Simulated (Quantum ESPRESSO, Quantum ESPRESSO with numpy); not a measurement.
## Band extrema and thermoelectric coefficients of GaAs (3C polytype, cell built by hand)

Wanted: the gap, valleys, effective masses and constant-relaxation-time transport of GaAs (3C polytype, cell built by hand).

Calculated with Quantum ESPRESSO 7.5; DFT PBEsol, scalar-relativistic, plane waves, GBRV ultrasoft pseudopotentials.

**What experiment says.**

For GaAs, zincblende (commercial semi-insulating (001) wafer, relaxed), “Investigation of Radiation Effect on Structural and Optical Properties of GaAs under High-Energy Electron Irradiation” (2022, pmc:9457441) gives, by high-resolution XRD, reciprocal space mapping: lattice constant a (cubic a from (004) reciprocal space maps; peak position was aligned …) 5.653 Å [Peak position aligned to 66.049 deg for all samples, so the value is effectively fixed by …].

“Evidence of valence band perturbations in GaAsN/GaAs(001): A combined variable-angle spectroscopic ellipsometry and modulated photoreflectance investigation” (2008, arxiv:0805.2212) reports for GaAs, zincblende, by modulated photoreflectance, low-field lineshape fit (semi-insulating GaAs(001) reference substrate, 300 K): band gap (direct gap E0 at Gamma from PR) 1.418 ± 0.005 eV.

This is a report of a sequence of runs, with most program output left out.

## (1) The structure

It takes space group F-43m (No. 216, cubic). The conventional cell has a = 5.654 Å, b = 5.654 Å, c = 5.654 Å, α = 90.00°, β = 90.00°, γ = 90.00°. Ga has 4 As at 2.45 Å nearest. Nearest to As lie 4 Ga at 2.45 Å. Farther neighbours are not listed.

## (2) A first look on a coarse mesh

A coarse mesh with broad smearing shows cheaply whether there is a gap and how far the cell is from rest. The later settings follow from it.

Input file probe.in:

```
&CONTROL
  calculation = 'scf'
  prefix      = 'x'
  outdir      = './tmp'
  pseudo_dir  = './pseudo'
  tprnfor     = .true.
  tstress     = .true.
  verbosity   = 'high'
/
&SYSTEM
  ibrav       = 0
  nat         = 2
  ntyp        = 2
  ecutwfc     = 45.0
  ecutrho     = 270.0
  occupations = 'smearing'
  smearing    = 'gaussian'
  degauss     = 0.01
/
&ELECTRONS
  conv_thr         = 1.0d-07
  mixing_beta      = 0.7
  electron_maxstep = 100
/
ATOMIC_SPECIES
 Ga     69.7230  Ga.upf
 As     74.9216  As.upf
CELL_PARAMETERS angstrom
     0.000000000    2.827013000    2.827013000
     2.827013000    0.000000000    2.827013000
     2.827013000    2.827013000    0.000000000
ATOMIC_POSITIONS crystal
 Ga     0.000000000   0.000000000   0.000000000
 As     0.750000000   0.750000000   0.750000000
K_POINTS automatic
 6 6 6 0 0 0
```

On the command line:

```
$ OMP_NUM_THREADS=1 mpirun -n 4 pw.x -nk 4 -in probe.in > probe.out
```

The job ended after 3.5 s (4 MPI ranks of Arm Neoverse V2, shared host; peak memory 0.08 GiB).

This step gave:

```
free energy                  : -6190.8553 eV
energy per atom              : -3095.4276 eV
volume per atom              : 22.59 Å³
pressure                     : -0.313 GPa
gap on the ground-state mesh : 0.4462 eV
```

The cell starts near rest (-0.3 GPa), and the mesh shows a gap of 0.45 eV.

## (3) Relaxation

Band edges move by tens of meV for each per cent of volume, so cell and ions are relaxed before anything is read from the bands.

Input file relax.in:

```
&CONTROL
  calculation   = 'vc-relax'
  prefix        = 'x'
  outdir        = './tmp'
  pseudo_dir    = './pseudo'
  tprnfor       = .true.
  tstress       = .true.
  forc_conv_thr = 2.0d-05
  etot_conv_thr = 1.0d-07
  nstep         = 40
/
&SYSTEM
  ibrav       = 0
  nat         = 2
  ntyp        = 2
  ecutwfc     = 45.0
  ecutrho     = 270.0
  occupations = 'fixed'
  nbnd        = 14
/
&ELECTRONS
  conv_thr         = 1.0d-11
  mixing_beta      = 0.7
  electron_maxstep = 100
/
&IONS
/
&CELL
  press_conv_thr = 0.1
/
ATOMIC_SPECIES
 Ga     69.7230  Ga.upf
 As     74.9216  As.upf
CELL_PARAMETERS angstrom
     0.000000000    2.827013000    2.827013000
     2.827013000    0.000000000    2.827013000
     2.827013000    2.827013000    0.000000000
ATOMIC_POSITIONS crystal
 Ga     0.000000000   0.000000000   0.000000000
 As     0.750000000   0.750000000   0.750000000
K_POINTS automatic
 10 10 10 0 0 0
```

On the command line:

```
$ OMP_NUM_THREADS=1 mpirun -n 4 pw.x -nk 4 -in relax.in > relax.out
```

Run time: 30 s. Hardware: 4 MPI ranks; peak memory 0.08 GiB; 2 min of CPU time.

Little changed from the start: no atom moved by 0.005 Å and no cell edge by 0.1 %.

This step gave:

```
free energy                  : -6190.8809 eV
energy per atom              : -3095.4404 eV
volume per atom              : 22.62 Å³
pressure                     : 0.002 GPa
gap on the ground-state mesh : 0.4418 eV
```

## (4) Ground state

The self-consistent density of the unstrained cell, on which its band runs build.

Input file scf.in:

```
&CONTROL
  calculation = 'scf'
  prefix      = 'x'
  outdir      = './tmp'
  pseudo_dir  = './pseudo'
  tprnfor     = .true.
  tstress     = .true.
/
&SYSTEM
  ibrav       = 0
  nat         = 2
  ntyp        = 2
  ecutwfc     = 45.0
  ecutrho     = 270.0
  occupations = 'fixed'
  nbnd        = 14
/
&ELECTRONS
  conv_thr         = 1.0d-12
  mixing_beta      = 0.7
  electron_maxstep = 100
/
ATOMIC_SPECIES
 Ga     69.7230  Ga.upf
 As     74.9216  As.upf
CELL_PARAMETERS angstrom
     0.000000000    2.828000688    2.828000688
     2.828000688    0.000000000    2.828000688
     2.828000688    2.828000688    0.000000000
ATOMIC_POSITIONS crystal
 Ga     0.000000000   0.000000000   0.000000000
 As     0.750000000   0.750000000   0.750000000
K_POINTS automatic
 10 10 10 0 0 0
```

On the command line:

```
$ OMP_NUM_THREADS=1 mpirun -n 4 pw.x -nk 4 -in scf.in > scf.out
```

Wall time 10 s (4 MPI ranks); peak memory 0.08 GiB; 40 s of CPU time.

At this level the gap is 0.44 eV on the k-mesh of the self-consistent run, which can miss the band edges.

## (5) Band mesh and path

Transport needs the bands over the whole zone. They are solved at fixed density on 18×18×18 points, with empty bands.

Input file nscf.in:

```
&CONTROL
  verbosity = 'high'
  calculation = 'nscf'
  prefix      = 'x'
  outdir      = './tmp'
  pseudo_dir  = './pseudo'
/
&SYSTEM
  nbnd = 20
  ibrav       = 0
  nat         = 2
  ntyp        = 2
  ecutwfc     = 45.0
  ecutrho     = 270.0
  occupations = 'fixed'
/
&ELECTRONS
  diago_full_acc = .true.
  diago_thr_init = 1.0d-9
  conv_thr         = 1.0d-12
  mixing_beta      = 0.7
  electron_maxstep = 100
/
ATOMIC_SPECIES
 Ga     69.7230  Ga.upf
 As     74.9216  As.upf
CELL_PARAMETERS angstrom
     0.000000000    2.828000688    2.828000688
     2.828000688    0.000000000    2.828000688
     2.828000688    2.828000688    0.000000000
ATOMIC_POSITIONS crystal
 Ga     0.000000000   0.000000000   0.000000000
 As     0.750000000   0.750000000   0.750000000
K_POINTS automatic
 18 18 18 0 0 0
```

On the command line:

```
$ OMP_NUM_THREADS=1 mpirun -n 4 pw.x -nk 4 -in nscf.in > nscf.out
```

Run time: 21 s. Hardware: 4 MPI ranks; peak memory 0.08 GiB.

Numbers from this step:

```
gap on the band mesh : 0.4418 eV
```

## (6) Bands along a path

The levels are followed along a path through the zone.

A path through the symmetry points, for the eye.

bands.in, as its differences from nscf.in of step 5:

```diff
@@ -2,3 +2,3 @@
   verbosity = 'high'
-  calculation = 'nscf'
+  calculation = 'bands'
   prefix      = 'x'
@@ -33,3 +33,12 @@
  As     0.750000000   0.750000000   0.750000000
-K_POINTS automatic
- 18 18 18 0 0 0
+K_POINTS crystal
+ 50
+   0.000000000  0.000000000  0.000000000 1
+  -0.062500000 -0.062500000  0.000000000 1
+  -0.125000000 -0.125000000  0.000000000 1
+  -0.187500000 -0.187500000  0.000000000 1
+  -0.250000000 -0.250000000  0.000000000 1
+  -0.312500000 -0.312500000  0.000000000 1
+  -0.375000000 -0.375000000  0.000000000 1
+  -0.437500000 -0.437500000  0.000000000 1
+      [... 42 more points cut here ...]
```

On the command line:

```
$ OMP_NUM_THREADS=1 mpirun -n 4 pw.x -nk 4 -in bands.in > bands.out
```

Run time: 6.4 s. Hardware: 4 MPI ranks; peak memory 0.08 GiB; 25 s of CPU time.

The electronic bands at the labelled points (eV, zero at the Fermi or highest occupied level of the dense run; v1 is the highest filled band, c1 the lowest empty one):

```csv
point,v3,v2,v1,c1,c2,c3,c4
Γ,0.00,0.00,0.00,0.44,3.70,3.70,3.70
halfway,-4.11,-1.70,-1.70,1.90,3.20,6.59,6.59
X,-6.84,-2.69,-2.69,1.35,1.57,10.15,10.15
halfway,-6.79,-3.23,-2.58,1.55,2.49,9.16,9.40
U,-6.66,-3.90,-2.27,1.87,4.57,7.90,8.04
jump to K,-6.66,-3.90,-2.27,1.87,4.57,7.90,8.04
halfway,-4.58,-2.47,-0.68,2.65,4.68,4.78,5.57
Γ,0.00,0.00,0.00,0.44,3.70,3.70,3.70
halfway,-4.17,-0.68,-0.68,1.38,4.57,4.57,5.88
L,-6.67,-1.14,-1.14,0.92,4.59,4.59,7.61
halfway,-6.51,-3.26,-1.95,2.98,4.08,6.31,7.63
W,-6.66,-3.57,-3.38,4.59,4.63,5.36,5.95
halfway,-6.76,-3.17,-3.07,2.46,2.69,8.10,8.30
X,-6.84,-2.69,-2.69,1.35,1.57,10.15,10.15
```

On this path the gap is direct, 0.44 eV, with the valence top at Γ and the conduction bottom at Γ.

## (7) Search between mesh points

An extremum need not lie on a mesh point. Small steps around each candidate give slope and curvature, and a Newton step moves towards the true extremum.

Changes to bands.in since step 6:

```diff
@@ -34,11 +34,21 @@
 K_POINTS crystal
- 50
-   0.000000000  0.000000000  0.000000000 1
-  -0.062500000 -0.062500000  0.000000000 1
-  -0.125000000 -0.125000000  0.000000000 1
-  -0.187500000 -0.187500000  0.000000000 1
-  -0.250000000 -0.250000000  0.000000000 1
-  -0.312500000 -0.312500000  0.000000000 1
-  -0.375000000 -0.375000000  0.000000000 1
-  -0.437500000 -0.437500000  0.000000000 1
-      [... 42 more points cut here ...]
+ 19
+   0.000000000  0.444444444  0.444444444 1
+   0.000000000  0.468500706  0.468500706 1
+   0.024056261  0.444444444  0.468500706 1
+   0.024056261  0.468500706  0.444444444 1
+   0.017010345  0.461454790  0.478465135 1
+  -0.017010345  0.461454790  0.444444444 1
+   0.017010345  0.478465135  0.461454790 1
+  -0.017010345  0.444444444  0.461454790 1
+   0.034020691  0.461454790  0.461454790 1
+   0.000000000  0.427434099  0.461454790 1
+   0.000000000  0.420388183  0.420388183 1
+  -0.024056261  0.444444444  0.420388183 1
+  -0.024056261  0.420388183  0.444444444 1
+  -0.017010345  0.427434099  0.410423754 1
+   0.017010345  0.427434099  0.444444444 1
+  -0.017010345  0.410423754  0.427434099 1
+   0.017010345  0.444444444  0.427434099 1
+  -0.034020691  0.427434099  0.427434099 1
+   0.000000000  0.461454790  0.427434099 1
```

Elapsed: 3.4 s, on 4 MPI ranks; peak memory 0.08 GiB; 13 s of CPU time.

## (8) Search between mesh points

Input file bands.in:

```
&CONTROL
  verbosity = 'high'
  calculation = 'bands'
  prefix      = 'x'
  outdir      = './tmp'
  pseudo_dir  = './pseudo'
/
&SYSTEM
  nbnd = 20
  ibrav       = 0
  nat         = 2
  ntyp        = 2
  ecutwfc     = 45.0
  ecutrho     = 270.0
  occupations = 'fixed'
/
&ELECTRONS
  diago_full_acc = .true.
  diago_thr_init = 1.0d-9
  conv_thr         = 1.0d-12
  mixing_beta      = 0.7
  electron_maxstep = 100
/
ATOMIC_SPECIES
 Ga     69.7230  Ga.upf
 As     74.9216  As.upf
CELL_PARAMETERS angstrom
     0.000000000    2.828000688    2.828000688
     2.828000688    0.000000000    2.828000688
     2.828000688    2.828000688    0.000000000
ATOMIC_POSITIONS crystal
 Ga     0.000000000   0.000000000   0.000000000
 As     0.750000000   0.750000000   0.750000000
K_POINTS crystal
 19
   0.000000000  0.431435263  0.431435263 1
   0.000000000  0.439454016  0.439454016 1
   0.008018754  0.431435263  0.439454016 1
   0.008018754  0.439454016  0.431435263 1
   0.005670115  0.437105378  0.442775493 1
  -0.005670115  0.437105378  0.431435263 1
   0.005670115  0.442775493  0.437105378 1
  -0.005670115  0.431435263  0.437105378 1
   0.011340230  0.437105378  0.437105378 1
   0.000000000  0.425765147  0.437105378 1
   0.000000000  0.423416509  0.423416509 1
  -0.008018754  0.431435263  0.423416509 1
  -0.008018754  0.423416509  0.431435263 1
  -0.005670115  0.425765147  0.420095032 1
   0.005670115  0.425765147  0.431435263 1
  -0.005670115  0.420095032  0.425765147 1
   0.005670115  0.431435263  0.425765147 1
  -0.011340230  0.425765147  0.425765147 1
   0.000000000  0.437105378  0.425765147 1
```

The job ended after 3.5 s (4 MPI ranks; peak memory 0.09 GiB).

## (9) Effective masses

The curvature is taken from levels at small steps around each extremum, in 13 directions and at two step lengths.

Input file bands.in:

```
&CONTROL
  verbosity = 'high'
  calculation = 'bands'
  prefix      = 'x'
  outdir      = './tmp'
  pseudo_dir  = './pseudo'
/
&SYSTEM
  nbnd = 20
  ibrav       = 0
  nat         = 2
  ntyp        = 2
  ecutwfc     = 45.0
  ecutrho     = 270.0
  occupations = 'fixed'
/
&ELECTRONS
  diago_full_acc = .true.
  diago_thr_init = 1.0d-9
  conv_thr         = 1.0d-12
  mixing_beta      = 0.7
  electron_maxstep = 100
/
ATOMIC_SPECIES
 Ga     69.7230  Ga.upf
 As     74.9216  As.upf
CELL_PARAMETERS angstrom
     0.000000000    2.828000688    2.828000688
     2.828000688    0.000000000    2.828000688
     2.828000688    2.828000688    0.000000000
ATOMIC_POSITIONS crystal
 Ga     0.000000000   0.000000000   0.000000000
 As     0.750000000   0.750000000   0.750000000
K_POINTS crystal
 212
   0.000000000  0.000000000  0.000000000 1
   0.000000000  0.003600722  0.003600722 1
   0.003600722  0.000000000  0.003600722 1
   0.003600722  0.003600722  0.000000000 1
   0.002546095  0.002546095  0.005092190 1
  -0.002546095  0.002546095  0.000000000 1
   0.002546095  0.005092190  0.002546095 1
  -0.002546095  0.000000000  0.002546095 1
      [... 204 more points cut here ...]
```

Run time: 27 s. Hardware: 4 MPI ranks; peak memory 0.09 GiB; 1.8 min of CPU time.

Numbers from this step:

```
gap                             : 0.4418 eV
least direct gap at the extrema : 0.4418 eV
```

Principal masses from central differences at 0.008 and 0.03 1/Å; none where several bands meet, where no mass tensor could be fitted or where the gap at the point is too small for a parabola; 0.04 and 0.08 1/Å away from Γ, extrapolated to zero step, since the plane-wave count jumps with k. Band extrema:

```csv
band,point,k1,k2,k3,valleys in the zone,degeneracy,E - E_VBM (eV),direct gap there (eV),m1 (m_e),m2 (m_e),m3 (m_e),DOS mass of one valley (m_e),conductivity mass (m_e),non-parabolicity (1/eV)
conduction,Γ,0,0,0,1,1,0.4418,0.4418,0.0261,0.0261,0.0261,0.0261,0.0261,2.2
conduction,L,0,0,-0.5,4,1,0.9245,2.069,0.0991,0.0991,1.67,0.254,0.144,0.35
conduction,Γ-X 0.86,0,0.4301,0.4301,6,1,1.311,3.92,0.213,0.213,1.11,0.37,0.292,-
valence,Γ,0,0,0,1,3,0,0.4418,-,-,-,-,-,-
```

Cartesian directions of the cell. Directional masses, by row:

```csv
band,point,branch from the edge,offset from the edge (eV),m along 100 (m_e),m along 010 (m_e),m along 001 (m_e),m along 110 (m_e),m along 101 (m_e),m along 011 (m_e),m along 111 (m_e)
conduction,Γ,1,0,0.0261,0.0261,0.0261,0.0262,0.0262,0.0262,0.0262
conduction,L,1,0,0.144,0.144,0.144,0.266,0.0992,0.0992,0.111
conduction,Γ-X 0.86,1,0,1.12,0.213,0.213,0.358,0.358,0.214,0.292
valence,Γ,1,0,0.34,0.34,0.34,2.45,2.45,2.45,0.8
valence,Γ,2,0,0.34,0.34,0.34,0.34,0.34,0.34,0.8
valence,Γ,3,0,0.026,0.026,0.026,0.0245,0.0245,0.0245,0.024
```

Band alignment, in eV, zero at the valence-band maximum:

```csv
,energy (eV)
conduction Γ,0.44
conduction L,0.92
conduction Γ-X 0.86,1.31
valence Γ,0.00
valence Γ,0.00
valence Γ,0.00
```

The refined gap is 0.442 eV, within a few meV of the value on the ground-state mesh. The valence top is threefold here, which spin–orbit coupling would split.

## (10) Transport from the interpolated bands

The bands are interpolated by star functions and summed on a fine mesh. With rigid bands and one relaxation time τ, the Seebeck coefficient is free of τ and the conductivities scale with it.

This step: DFT PBEsol, scalar-relativistic, plane waves, GBRV ultrasoft pseudopotentials (Quantum ESPRESSO with numpy post-processing).

This step gave:

```
hole density-of-states mass at 300 K     : 1.1 m_e, all valleys
electron density-of-states mass at 300 K : 0.0451 m_e, all valleys; rough where light
gap used                                 : 0.4418 eV
```

(Part 1 of 2 ends here.)

[Launcher and loader lines and one remark on files are left out of these logs.]

[Logs are printed without paths, hosts, clocks, repeated set-up lines and the standing remarks that a program may print on its own settings, such as how far it seeks lower states.]

[Hosts, paths, dates, database ids (printed as entryN), source tags and the programs' standing remarks are cut or masked in the printed files.]
